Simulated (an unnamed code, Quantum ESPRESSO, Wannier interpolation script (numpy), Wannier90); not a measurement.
# TiPd: spin Hall conductivity from Wannier functions

How well does TiPd turn a charge current into a spin current?

Main program and level: unnamed code; PBE, plane waves, spinors with spin–orbit coupling; Wannier interpolation.

Report form: the programs' logs are mostly left out.

## 1. Starting point

Symmetry: Pm-3m, No. 221, cubic system. The conventional cell has a = 3.180 Å, b = 3.180 Å, c = 3.180 Å, α = 90.00°, β = 90.00°, γ = 90.00°. Nearest to Ti lie 8 Pd at 2.75 Å. Nearest to Pd lie 8 Ti at 2.75 Å. Farther neighbours are not listed.

The cell is taken from the Crystallography Open Database. 

## 2. The state with spin–orbit coupling

Without spin–orbit coupling the spin Hall conductivity of a non-magnetic crystal vanishes, so the run uses two-component states. It also sets the energy scale for the windows of the Wannier step. A path through the zone is solved too, as a test for the model.

File input.yaml:

```yaml
crystal:
  lattice:
    - [3.18, 0.0, 0.0]
    - [0.0, 3.18, 0.0]
    - [0.0, 0.0, 3.18]
  atoms:
    - { symbol: Ti, position: [0.5, 0.5, 0.5] }
    - { symbol: Pd, position: [0.0, 0.0, 0.0] }
kpoints:
  mp_grid: { grid: [7, 7, 7] }
  band_path:
    path:
      - [0.0, 0.0, 0.0]
      - [0.0, 0.5, 0.0]
      - [0.5, 0.5, 0.0]
      - [0.0, 0.0, 0.0]
      - [0.5, 0.5, 0.5]
      - [0.0, 0.5, 0.0]
    npoints: 15
scf:
  occupations: { method: fermi_dirac, width: 0.05 }
  n_extra_bands: 24
  max_iter: 120
hamiltonian:
  xc: pbe
  pseudopotentials: { kind: nc_fr }
magnetization:
  noncollinear: true
  spin_orbit: true
basis:
  ecutwfc: 910.0
output:
  write_bands: true
  eigenvalues: true
checkpoint:
  write: ck
```

On the command line:

```bash
$ dft run input.yaml --threads 2 --pin off --max-ram 6144MiB --backend cpu --events-out ev --progress --plain --runs-dir out
```

Wall time 33 s (2 threads of Arm Neoverse V1, shared host); peak memory 0.59 GiB.

This step gave:

```yaml
fermi_energy: 16.96 eV
```

The run, held to time reversal, converged; its Fermi energy lies at 16.96 eV on this program's zero.

The cutoff lies under the one recommended for these potentials, to save time; total energies need not be converged at it.

## 3. Wannier functions

The dense sums are done on a tight-binding model made from this coarse mesh. The frozen window covers the Fermi energy, where the model has to be best; the outer window reaches high to give the trial orbitals states to project on.

Trial orbitals: Ti 4s, Ti 4p, Ti 3d, Pd 5s, Pd 5p and Pd 4d (36 spinor functions). The windows are counted from the Fermi energy of the run before: outer to 39.0 eV above it, frozen to 3.0 eV.

input.yaml, the sections that differ from step 2:

```yaml
kpoints:
  mp_grid: { grid: [7, 7, 7] }
checkpoint:
  read: ck
  post_process_only: true
output:
  wannier:
    kmesh: [4, 4, 4]
    projections:
      - { species: Ti, l: s, shell: 4 }
      - { species: Ti, l: p, shell: 4 }
      - { species: Ti, l: d, shell: 3 }
      - { species: Pd, l: s, shell: 5 }
      - { species: Pd, l: p, shell: 5 }
      - { species: Pd, l: d, shell: 4 }
    seedname: w
    disentanglement: { window: [9.53, 56.02], frozen_window: [9.53, 19.96] }
# crystal, scf, hamiltonian, magnetization, basis: as in step 2
```

It took 75 s on 2 threads; peak memory 0.9 GiB; 2.5 min of CPU time.

The run warns that some states missed the solver's threshold; the test on the path below shows whether that reached the model.

The run wrote the overlaps, projections and energies for the next step.

## 4. Interpolation on dense meshes

Now the model is summed over the zone. Several meshes show the convergence; the finer ones use the symmetry of the state to skip equivalent points.

A script picks the subspace from the projections, lowers the spread by a short descent, and takes spin and orbital operators from the orthonormalised projections. Pairs of states closer than 0.02 eV are damped in the spin and orbital sums (the key broadening serves the optics alone). Meshes are rounded to multiples of the Wannier mesh, and the results are averaged over the point group, which imposes its zeros and equalities. The tops of the windows are set anew from the energies on the Wannier mesh. 

File berry.in:

```
seed = w
model = projections
fermi_energy = 16.96201
temperature = 300
threads = 2
electrons = 14
meshes = 24 24 24  52 52 52  80 80 80
reduce_mesh = true
outer_window = 9.53 55.25
frozen_window = 9.53 19.96
subspace_iterations = 15
spread_steps = 150
start = atomic
broadening = 0.2
bands_file = bands.tsv
path = 0 0 0  0 0.5 0  0.5 0.5 0  0 0 0  0.5 0.5 0.5  0 0.5 0
check_window = 1.5
```

On the command line:

```bash
$ python berry.py berry.in
```

Wall time 67 s (2 threads); peak memory 0.34 GiB.

Counting electrons on the dense mesh moves the Fermi energy by +37 meV from the typed one; the mesh and smearing of the self-consistent run and the miss of the model all enter. All sums of the script use the moved value.

The model follows the run's bands within 1.5 eV of the Fermi energy to 15 meV r.m.s. and 59 meV at worst, inside the 50 and 400 meV that were set as limits.

Wannier model against the run's bands. Electronic bands along the path, in eV, zero at the Fermi level of the self-consistent run; # counts the bands kept:

```csv
point,#13,#14,#15,#16,#17,#18,#19,#20
Γ,0.46,0.46,0.46,0.46,2.09,2.09,2.09,2.09
0.47 of the way,-0.06,-0.06,0.56,0.56,1.17,1.17,1.22,1.22
X,-0.83,-0.83,-0.53,-0.53,0.35,0.35,0.41,0.41
0.47 of the way,-0.89,-0.89,0.05,0.05,0.92,0.92,1.29,1.29
M,0.39,0.39,0.57,0.57,0.88,0.88,2.14,2.14
0.53 of the way,0.17,0.17,0.48,0.48,0.53,0.53,0.98,0.98
Γ,0.46,0.46,0.46,0.46,2.09,2.09,2.09,2.09
0.53 of the way,0.34,0.34,0.37,0.37,1.20,1.20,1.21,1.21
R,-1.60,-1.60,-1.60,-1.60,2.32,2.32,2.32,2.32
0.47 of the way,-1.07,-1.07,0.03,0.03,0.99,0.99,1.91,1.91
X,-0.83,-0.83,-0.53,-0.53,0.35,0.35,0.41,0.41
```

The same for DFT:

```csv
point,#13,#14,#15,#16,#17,#18,#19,#20
Γ,0.46,0.46,0.46,0.46,2.09,2.09,2.09,2.09
X,-0.83,-0.83,-0.53,-0.53,0.35,0.35,0.41,0.41
M,0.39,0.39,0.57,0.57,0.88,0.88,2.14,2.14
Γ,0.46,0.46,0.46,0.46,2.09,2.09,2.09,2.09
R,-1.60,-1.60,-1.60,-1.60,2.32,2.32,2.32,2.32
X,-0.83,-0.83,-0.53,-0.53,0.35,0.35,0.41,0.41
```

On the meshes from coarse to fine the spin Hall component z:xy at 300 K reads -63, -77 and -77 (hbar/e) S/cm. The last step changes it by under 1 %.

T = 300 K, mesh [80, 80, 80]. The spin Hall conductivity, z:xy = x:yz = y:zx by shift of the Fermi energy, zero at the neutral filling:

shift of the Fermi energy (eV), spin Hall conductivity, z:xy = x:yz = y:zx ((hbar/e) S/cm) and a bar from the least value:
```
    -1.50         58 ######
    -1.40         92 #######
    -1.30        103 #######
    -1.20        102 #######
    -1.10        400 ################
    -1.00        864 ##############################
    -0.90        356 ###############
    -0.80        207 ##########
    -0.65        213 ###########
    -0.55        191 ##########
    -0.45        168 #########
    -0.35        146 #########
    -0.25        119 ########
    -0.15         72 ######
    -0.05        -21 ####
     0.00        -77 ##
     0.05       -119 #
     0.15       -145 
     0.25        -85 ##
     0.35        101 #######
     0.45        209 ###########
     0.55        174 #########
     0.65        109 ########
     0.80        -96 #
     0.90        -66 ##
     1.00        -36 ###
     1.10        -23 ####
     1.20        -18 ####
     1.30        -30 ###
     1.40        -29 ###
     1.50        -15 ####
```

Lorentzian half width 0.2 eV; sound only where both levels lie in the frozen window. Table of interband conductivity, Re xx = Re yy = Re zz by photon energy:

photon energy (eV), interband conductivity, Re xx = Re yy = Re zz (S/cm) and a bar from the least value:
```
    0.000       2557 ##
    0.200       2856 ###
    0.400       3189 ####
    0.600       3236 ####
    0.800       3127 ####
    1.000       2956 ####
    1.200       2521 ##
    1.400       2077 
    1.600       1944 
    1.800       2146 #
    2.000       2600 ##
    2.200       3112 ####
    2.400       3293 #####
    2.600       3305 #####
    2.800       3513 #####
    3.000       4308 ########
    3.200       5754 #############
    3.400       7657 ####################
    3.600       9650 ###########################
    3.800      10586 ##############################
    4.000      10127 ############################
    4.200       9148 #########################
    4.400       7988 #####################
    4.600       7141 ##################
    4.800       6714 #################
    5.000       6506 ################
    5.200       6035 ##############
    5.400       5282 ############
    5.600       4658 #########
    5.800       4059 #######
    6.000       3596 ######
```

## 5. A changed input

One choice of the model is changed to see whether the results hang on it: a narrow outer window.

berry.in: that of step 4 with these lines changed.

```diff
@@ -6,5 +6,4 @@
 electrons = 14
-meshes = 24 24 24  52 52 52  80 80 80
+meshes = 24 24 24  52 52 52
 reduce_mesh = true
-outer_window = 9.53 55.25
 frozen_window = 9.53 19.96
@@ -14,2 +13,3 @@
 broadening = 0.2
+outer_window = 9.53 36.38
 bands_file = bands.tsv
```

On the command line:

```bash
$ python berry.py berry.in
```

The job ended after 44 s (2 threads; peak memory 0.33 GiB; 73 s of CPU time).

Read from the output:

```yaml
gauge_invariant_spread: 39.61 Å²
miss_along_the_path_near_the_fermi_energy_r_m_s: 0.1122 eV
miss_along_the_path_near_the_fermi_energy_largest: 0.5064 eV
total_spread: 82.19 Å²
```

The miss along the path goes from 15 to 112 meV r.m.s. That is beyond the limits, so its sums don't count.

## 6. Another try

The frozen window is ended under the Fermi energy on purpose, to show what it protects.

berry.in: that of step 5 with these lines changed.

```diff
@@ -8,3 +8,3 @@
 reduce_mesh = true
-frozen_window = 9.53 19.96
+outer_window = 9.53 55.25
 subspace_iterations = 15
@@ -13,3 +13,3 @@
 broadening = 0.2
-outer_window = 9.53 36.38
+frozen_window = 9.53 15.46
 bands_file = bands.tsv
```

On the command line:

```bash
$ python berry.py berry.in
```

Wall time 36 s (2 threads); peak memory 0.34 GiB; 63 s of CPU time.

Read from the output:

```
gauge-invariant spread                             : 27.04 Å²
miss along the path near the Fermi energy, r.m.s.  : 0.2502 eV
miss along the path near the Fermi energy, largest : 0.4859 eV
total spread                                       : 43.43 Å²
```

The miss along the path goes from 15 to 250 meV r.m.s. This model isn't held to the run's states at the Fermi energy, so its sums don't count.

## 7. Size in conductance quanta

The volume an atom is 16.08 Å³, and its cube root, d = 2.52 Å, serves as a length scale. One conductance quantum over that length gives (e²/h)/d = 3.874×10⁻⁵ S / 2.52×10⁻⁸ cm = 1537 S/cm. The computed -77 (ħ/e) × S/cm is -0.05 of that. For a sample with a resistivity of 50 μΩ cm (σ = 2×10⁴ S/cm, a value assumed for the example) the spin Hall angle, θ = (2e/ħ) σ_s/σ, would be 2 × -77/20000 = -0.77 %; authors who leave out the factor 2 quote half of that.

## 8. Summary of results

| Item | Value |
| --- | --- |
| spin Hall conductivity z:xy (spin:current,field) at 300 K | -77 (hbar/e) S/cm |
| Wannier functions | 36, miss along the path 15 meV r.m.s. near the Fermi energy |

In words: The spin Hall conductivity z:xy is -77 (hbar/e) S/cm, a small value. Only the intrinsic part is computed; wherever there are carriers, scattering adds side-jump and skew parts of either sign.

[Logs and program files are shortened in this print: banners, set-up blocks, solver, clock and traceback lines can be left out without a mark of their own.]

[Logs are printed without paths, hosts, clocks, repeated set-up lines and the standing remarks that a program may print on its own settings, such as how far it seeks lower states.]

[Hosts, paths, dates, database ids (printed as entryN), source tags and the programs' standing remarks are cut or masked in the printed files.]

[Where a cell is said to come from a database of computed structures, the database is the Materials Project.]

[Lattice constants of own cells that a recipe calls measured were typed without a cited source.]

[This study's Quantum ESPRESSO runs used version 7.5.]
